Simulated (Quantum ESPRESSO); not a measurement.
# Grüneisen parameters and expansion of KBr (Fm-3m), part 2 of 8

Which modes of KBr drive its thermal expansion?

Measurements to reproduce:
- volume expansion coefficient 116.1 1e-6/K and heat capacity C_P per formula unit 52.3 J/mol/K near room temperature (given in “High-Throughput Prediction of Finite-Temperature Properties using the Quasi-Harmonic Approximation”, 2016, arXiv:1603.06924)
- volume expansion coefficient 117.6 1e-6/K near room temperature (given in “Descriptors for thermal expansion in solids”, 2017, arXiv:1701.03966)

Quantum ESPRESSO 7.5; DFT LDA, scalar-relativistic, plane waves, PseudoDojo norm-conserving pseudopotentials.

So far. Step 2 (Probe on a coarse mesh): The start is under -1.7 GPa at this level and looks like an insulator or semiconductor on this mesh.

**3. Relaxation**

The vibrations must be taken about the equilibrium of this functional, not about the starting cell, so the structure is relaxed.

File relax.in:

```
&CONTROL
  calculation   = 'vc-relax'
  prefix        = 'x'
  outdir        = './tmp'
  pseudo_dir    = './pseudo'
  tprnfor       = .true.
  tstress       = .true.
  forc_conv_thr = 2.0d-05
  etot_conv_thr = 1.0d-07
  nstep         = 40
/
&SYSTEM
  ibrav       = 0
  nat         = 2
  ntyp        = 2
  ecutwfc     = 72.0
  occupations = 'fixed'
  nbnd        = 10
/
&ELECTRONS
  conv_thr         = 1.0d-11
  mixing_beta      = 0.7
  electron_maxstep = 100
/
&IONS
/
&CELL
  press_conv_thr = 0.1
/
ATOMIC_SPECIES
 K      39.0983  K.upf
 Br     79.9040  Br.upf
CELL_PARAMETERS angstrom
     0.000000000    3.300000000    3.300000000
     3.300000000    0.000000000    3.300000000
     3.300000000    3.300000000    0.000000000
ATOMIC_POSITIONS crystal
 K      0.000000000   0.000000000   0.000000000
 Br     0.500000000   0.500000000   0.500000000
K_POINTS automatic
 6 6 6 0 0 0
```

Run with:

```sh
OMP_NUM_THREADS=1 mpirun -n 8 pw.x -nk 8 -in relax.in > relax.out
```

Output:

```text
[banner, memory and clock lines left out]
Program PWSCF v.7.5

     Message from routine setup:
     using ibrav=0 with symmetry is DISCOURAGED, use correct ibrav instead

     G-vector sticks info

     bravais-lattice index     =            0
     lattice parameter (alat)  =       8.8192  a.u.
     unit-cell volume          =     485.0298 (a.u.)^3
     number of atoms/cell      =            2
     number of atomic types    =            2
     number of electrons       =        16.00
     number of Kohn-Sham states=           10
     kinetic-energy cutoff     =      72.0000  Ry
     charge density cutoff     =     288.0000  Ry
     scf convergence threshold =      1.0E-11
     mixing beta               =       0.7000
     number of iterations used =            8  plain     mixing
     energy convergence thresh.=      1.0E-07
     force convergence thresh. =      2.0E-05
     press convergence thresh. =      1.0E-01
     Exchange-correlation= SLA  PW   NOGX NOGC
                           (   1   4   0   0   0   0   0)
     nstep                     =           40

     celldm(1)=   8.819172  celldm(2)=   0.000000  celldm(3)=   0.000000
     celldm(4)=   0.000000  celldm(5)=   0.000000  celldm(6)=   0.000000

     crystal axes: (cart. coord. in units of alat)
               a(1) = (   0.000000   0.707107   0.707107 )
               a(2) = (   0.707107   0.000000   0.707107 )
               a(3) = (   0.707107   0.707107   0.000000 )

     reciprocal axes: (cart. coord. in units 2 pi/alat)
               b(1) = ( -0.707107  0.707107  0.707107 )
               b(2) = (  0.707107 -0.707107  0.707107 )
               b(3) = (  0.707107  0.707107 -0.707107 )

     PseudoPot. # 1 for K  read from file:
     ./pseudo/K.upf
     Pseudo is Norm-conserving + core correction, Zval =  9.0
     Using radial grid of 2170 points,  6 beta functions with:
                l(1) =   0
                l(2) =   0
                l(3) =   1
                l(4) =   1
                l(5) =   2
                l(6) =   2

     PseudoPot. # 2 for Br read from file:
     ./pseudo/Br.upf
     Pseudo is Norm-conserving + core correction, Zval =  7.0
     Using radial grid of 1084 points,  6 beta functions with:
                l(1) =   0
                l(2) =   0
                l(3) =   1
                l(4) =   1
                l(5) =   2
                l(6) =   2

     atomic species   valence    mass     pseudopotential
     K                 9.00    39.09830     K ( 1.00)
     Br                7.00    79.90400     Br( 1.00)

     48 Sym. Ops., with inversion, found

   Cartesian axes

     site n.     atom                  positions (alat units)
         1        K      tau(   1) = (   0.0000000   0.0000000   0.0000000  )
         2        Br     tau(   2) = (   0.7071068   0.7071068   0.7071068  )

     number of k points=    16
                       cart. coord. in units 2pi/alat
        k(    1) = (   0.0000000   0.0000000   0.0000000), wk =   0.0092593
        k(    2) = (   0.1178511   0.1178511  -0.1178511), wk =   0.0740741
        k(    3) = (   0.2357023   0.2357023  -0.2357023), wk =   0.0740741
        k(    4) = (  -0.3535534  -0.3535534   0.3535534), wk =   0.0370370
        k(    5) = (   0.2357023   0.0000000  -0.0000000), wk =   0.0555556
        k(    6) = (   0.3535534   0.1178511  -0.1178511), wk =   0.2222222
        k(    7) = (  -0.2357023  -0.4714045   0.4714045), wk =   0.2222222
        k(    8) = (  -0.1178511  -0.3535534   0.3535534), wk =   0.2222222
        k(    9) = (   0.0000000  -0.2357023   0.2357023), wk =   0.1111111
        k(   10) = (   0.4714045   0.0000000  -0.0000000), wk =   0.0555556
        k(   11) = (  -0.1178511  -0.5892557   0.5892557), wk =   0.2222222
        k(   12) = (  -0.0000000  -0.4714045   0.4714045), wk =   0.1111111
        k(   13) = (  -0.7071068   0.0000000   0.0000000), wk =   0.0277778
        k(   14) = (  -0.2357023  -0.4714045   0.7071068), wk =   0.2222222
        k(   15) = (  -0.1178511  -0.3535534   0.5892557), wk =   0.2222222
        k(   16) = (  -0.7071068   0.2357023   0.0000000), wk =   0.1111111

     Dense  grid:    39957 G-vectors     FFT dimensions: (  48,  48,  48)

     Initial potential from superposition of free atoms

     starting charge      15.9839, renormalised to      16.0000
     Starting wfcs are    9 randomized atomic wfcs +    1 random wfcs

     per-process dynamical memory:    30.4 Mb

     Self-consistent Calculation

     iteration #  1     ecut=    72.00 Ry     beta= 0.70
     Davidson diagonalization with overlap
     ethr =  1.00E-02,  avg # of iterations =  6.1

     Threshold (ethr) on eigenvalues was too large:
     Diagonalizing with lowered threshold

     Davidson diagonalization with overlap
     ethr =  2.71E-04,  avg # of iterations =  4.4

     total energy              =     -91.64980895 Ry
     estimated scf accuracy    <       0.04067568 Ry

     iteration #  2     ecut=    72.00 Ry     beta= 0.70
     Davidson diagonalization with overlap
     ethr =  2.54E-04,  avg # of iterations =  3.1

     total energy              =     -91.66135617 Ry
     estimated scf accuracy    <       0.00948771 Ry

     iteration #  3     ecut=    72.00 Ry     beta= 0.70
     Davidson diagonalization with overlap
     ethr =  5.93E-05,  avg # of iterations =  3.2

     total energy              =     -91.66349148 Ry
     estimated scf accuracy    <       0.00016087 Ry

     iteration #  4     ecut=    72.00 Ry     beta= 0.70
     Davidson diagonalization with overlap
     ethr =  1.01E-06,  avg # of iterations =  7.1

     total energy              =     -91.66357446 Ry
     estimated scf accuracy    <       0.00000668 Ry

     iteration #  5     ecut=    72.00 Ry     beta= 0.70
     Davidson diagonalization with overlap
     ethr =  4.17E-08,  avg # of iterations =  3.2

     total energy              =     -91.66357691 Ry
     estimated scf accuracy    <       0.00000033 Ry

     iteration #  6     ecut=    72.00 Ry     beta= 0.70
     Davidson diagonalization with overlap
     ethr =  2.03E-09,  avg # of iterations =  3.4

     total energy              =     -91.66357699 Ry
     estimated scf accuracy    <       0.00000009 Ry

     iteration #  7     ecut=    72.00 Ry     beta= 0.70
     Davidson diagonalization with overlap
     ethr =  5.71E-10,  avg # of iterations =  1.9

     total energy              =     -91.66357699 Ry
     estimated scf accuracy    <          6.1E-09 Ry

     iteration #  8     ecut=    72.00 Ry     beta= 0.70
     Davidson diagonalization with overlap
     ethr =  3.82E-11,  avg # of iterations =  3.2

[...]
celldm(4)=   0.000000  celldm(5)=   0.000000  celldm(6)=   0.000000

     crystal axes: (cart. coord. in units of alat)
               a(1) = (   0.000000   0.682452   0.682452 )
               a(2) = (   0.682452   0.000000   0.682452 )
               a(3) = (   0.682452   0.682452   0.000000 )

     reciprocal axes: (cart. coord. in units 2 pi/alat)
               b(1) = ( -0.732652  0.732652  0.732652 )
               b(2) = (  0.732652 -0.732652  0.732652 )
               b(3) = (  0.732652  0.732652 -0.732652 )

     PseudoPot. # 1 for K  read from file:
     ./pseudo/K.upf
     Pseudo is Norm-conserving + core correction, Zval =  9.0
     Using radial grid of 2170 points,  6 beta functions with:
                l(1) =   0
                l(2) =   0
                l(3) =   1
                l(4) =   1
                l(5) =   2
                l(6) =   2

     PseudoPot. # 2 for Br read from file:
     ./pseudo/Br.upf
     Pseudo is Norm-conserving + core correction, Zval =  7.0
     Using radial grid of 1084 points,  6 beta functions with:
                l(1) =   0
                l(2) =   0
                l(3) =   1
                l(4) =   1
                l(5) =   2
                l(6) =   2

     atomic species   valence    mass     pseudopotential
     K                 9.00    39.09830     K ( 1.00)
     Br                7.00    79.90400     Br( 1.00)

     48 Sym. Ops., with inversion, found

   Cartesian axes

     site n.     atom                  positions (alat units)
         1        K      tau(   1) = (   0.0000000   0.0000000   0.0000000  )
         2        Br     tau(   2) = (   0.6824521   0.6824521   0.6824521  )

     number of k points=    16
                       cart. coord. in units 2pi/alat
[...]
k(    9) = (  -0.0000000  -0.2442174   0.2442174), wk =   0.1111111
        k(   10) = (   0.4884348  -0.0000000   0.0000000), wk =   0.0555556
        k(   11) = (  -0.1221087  -0.6105435   0.6105435), wk =   0.2222222
        k(   12) = (  -0.0000000  -0.4884348   0.4884348), wk =   0.1111111
        k(   13) = (  -0.7326521  -0.0000000   0.0000000), wk =   0.0277778
        k(   14) = (  -0.2442174  -0.4884348   0.7326521), wk =   0.2222222
        k(   15) = (  -0.1221087  -0.3663261   0.6105435), wk =   0.2222222
        k(   16) = (  -0.7326521   0.2442174   0.0000000), wk =   0.1111111

     Dense  grid:    35845 G-vectors     FFT dimensions: (  45,  45,  45)

     Initial potential from superposition of free atoms

     starting charge      15.9839, renormalised to      16.0000
     Starting wfcs are    9 randomized atomic wfcs +    1 random wfcs

     per-process dynamical memory:    28.4 Mb

     Self-consistent Calculation

[...]
c_bands:  1 eigenvalues not converged
[...]
total energy              =     -91.66661174 Ry
[...]
iteration #  4     ecut=    72.00 Ry     beta= 0.70
     Davidson diagonalization with overlap
     ethr =  8.21E-07,  avg # of iterations =  4.4

     total energy              =     -91.66663864 Ry
     estimated scf accuracy    <       0.00000484 Ry

     iteration #  5     ecut=    72.00 Ry     beta= 0.70
     Davidson diagonalization with overlap
     ethr =  3.02E-08,  avg # of iterations =  3.7

     total energy              =     -91.66664121 Ry
     estimated scf accuracy    <       0.00000023 Ry

     iteration #  6     ecut=    72.00 Ry     beta= 0.70
     Davidson diagonalization with overlap
     ethr =  1.41E-09,  avg # of iterations =  3.5

     total energy              =     -91.66664126 Ry
     estimated scf accuracy    <       0.00000013 Ry

     iteration #  7     ecut=    72.00 Ry     beta= 0.70
     Davidson diagonalization with overlap
     ethr =  8.05E-10,  avg # of iterations =  2.0

     total energy              =     -91.66664128 Ry
     estimated scf accuracy    <          2.5E-09 Ry

     iteration #  8     ecut=    72.00 Ry     beta= 0.70
     Davidson diagonalization with overlap
     ethr =  1.58E-11,  avg # of iterations =  3.6

     total energy              =     -91.66664128 Ry
     estimated scf accuracy    <          8.6E-12 Ry

     iteration #  9     ecut=    72.00 Ry     beta= 0.70
     Davidson diagonalization with overlap
     ethr =  1.00E-13,  avg # of iterations =  5.4

     total energy              =     -91.66664128 Ry
     estimated scf accuracy    <          5.8E-12 Ry

     iteration # 10     ecut=    72.00 Ry     beta= 0.70
     Davidson diagonalization with overlap
     ethr =  1.00E-13,  avg # of iterations =  2.0

     total energy              =     -91.66664128 Ry
     estimated scf accuracy    <          2.8E-13 Ry

     iteration # 11     ecut=    72.00 Ry     beta= 0.70
     Davidson diagonalization with overlap
     ethr =  1.00E-13,  avg # of iterations =  1.0

     End of self-consistent calculation

          k = 0.0000 0.0000 0.0000 (  4573 PWs)   bands (ev):

[...]
k = 0.1221 0.1221-0.1221 (  4498 PWs)   bands (ev):

[...]
k = 0.2442 0.2442-0.2442 (  4498 PWs)   bands (ev):

[...]
k = 0.2442-0.0000 0.0000 (  4516 PWs)   bands (ev):

[...]
k = 0.3663 0.1221-0.1221 (  4512 PWs)   bands (ev):

[...]
k =-0.2442-0.4884 0.4884 (  4484 PWs)   bands (ev):

[...]
k =-0.1221-0.3663 0.3663 (  4506 PWs)   bands (ev):

[...]
k =-0.0000-0.2442 0.2442 (  4519 PWs)   bands (ev):

   -25.6382 -10.9953  -9.3591  -9.3260  -9.1690   0.7190   1.3199   1.3696
     7.5458   8.6295

          k = 0.4884-0.0000 0.0000 (  4512 PWs)   bands (ev):

   -25.6339 -10.8896  -9.3722  -9.3722  -9.3067   0.5974   1.3426   1.3426
     7.3665   8.2163

          k =-0.1221-0.6105 0.6105 (  4494 PWs)   bands (ev):

   -25.6312 -10.8636  -9.4295  -9.3744  -9.3011   0.6375   1.0868   1.2498
     7.5290   9.1755

          k =-0.0000-0.4884 0.4884 (  4490 PWs)   bands (ev):

   -25.6311 -10.9375  -9.4360  -9.3562  -9.1923   0.6144   0.8773   1.1676
     8.3841   9.6146

          k =-0.7327-0.0000 0.0000 (  4456 PWs)   bands (ev):

   -25.6304 -10.7680  -9.4810  -9.3874  -9.3874   0.6511   1.2800   1.2800
     7.0317   8.8761

          k =-0.2442-0.4884 0.7327 (  4509 PWs)   bands (ev):

   -25.6329 -10.9541  -9.3933  -9.3632  -9.1928   0.5331   1.1572   1.1660
     8.1614   8.7561

          k =-0.1221-0.3663 0.6105 (  4478 PWs)   bands (ev):

   -25.6311 -10.9376  -9.4097  -9.3889  -9.1858   0.5857   0.9657   1.1064
     8.6732   9.0521

          k =-0.7327 0.2442 0.0000 (  4496 PWs)   bands (ev):

   -25.6303 -10.8517  -9.4575  -9.4107  -9.2582   0.7688   1.0074   1.0745
     7.8914   9.6617

     highest occupied, lowest unoccupied level (ev):     1.6140    5.9387

!    total energy              =     -91.66664128 Ry
     estimated scf accuracy    <          2.3E-15 Ry

     The total energy is the sum of the following terms:
     one-electron contribution =     -25.90345336 Ry
     hartree contribution      =      18.03379433 Ry
     xc contribution           =     -22.87494011 Ry
     ewald contribution        =     -60.92204214 Ry

     convergence has been achieved in  11 iterations

     Forces acting on atoms (cartesian axes, Ry/au):

     atom    1 type  1   force =     0.00000000    0.00000000    0.00000000
     atom    2 type  2   force =     0.00000000    0.00000000   -0.00000000

     Total force =     0.000000     Total SCF correction =     0.000000

     Computing stress (Cartesian axis) and pressure

          total   stress  (Ry/bohr**3)                   (kbar)     P=       -0.05
  -0.00000032  -0.00000000  -0.00000000           -0.05       -0.00       -0.00
  -0.00000000  -0.00000032  -0.00000000           -0.00       -0.05       -0.00
  -0.00000000  -0.00000000  -0.00000032           -0.00       -0.00       -0.05

     XML data file, charge density, pseudopotentials, collected wavefunctions
```

Elapsed: 16 s, on 8 MPI ranks of Intel Xeon 6975P-C (Granite Rapids), shared host.

Relaxation path:

```tsv
step	energy less that of the first step (eV)	largest force (eV/Å)	volume (Å³)
1	0.0000	0.0000	71.87
2	-0.0061	0.0000	71.27
3	-0.0145	0.0000	70.36
4	-0.0251	0.0000	69.02
5	-0.0364	0.0000	67.04
6	-0.0417	0.0000	64.27
7	-0.0418	0.0000	64.64
8	-0.0418	0.0000	64.62
9	-0.0417	0.0000	64.62
```

```tsv
conventional cell, symmetrised	before	after	change
a (Å)	6.600	6.370	-3.5 %
b (Å)	6.600	6.370	-3.5 %
c (Å)	6.600	6.370	-3.5 %
volume (Å³/atom)	35.94	32.31	-10.1 %
```

Final coordinates:

```xyz
2
Lattice="0.0000 3.1849 3.1849 3.1849 0.0000 3.1849 3.1849 3.1849 0.0000" Properties=species:S:1:pos:R:3 pbc="T T T"
K     0.0000    0.0000    0.0000
Br    3.1849    3.1849    3.1849
```

This step gave:

- volume per atom: 32.31 Å³
- pressure: -0.005 GPa
- gap on the k-mesh: 4.325 eV

After the last step pw.x solved the final cell once more on a basis chosen for it, which moves the energy without moving the atoms.

(Part 2 of 8 ends here.)

[Logs are printed without paths, hosts, clocks, repeated set-up lines and the standing remarks that a program may print on its own settings, such as how far it seeks lower states.]

[Hosts, paths, dates, database ids (printed as entryN), source tags and the programs' standing remarks are cut or masked in the printed files.]

[A step with changed settings may run another functional than the one named; its input shows which.]

[Of the runs on displaced cells, only some may be shown.]
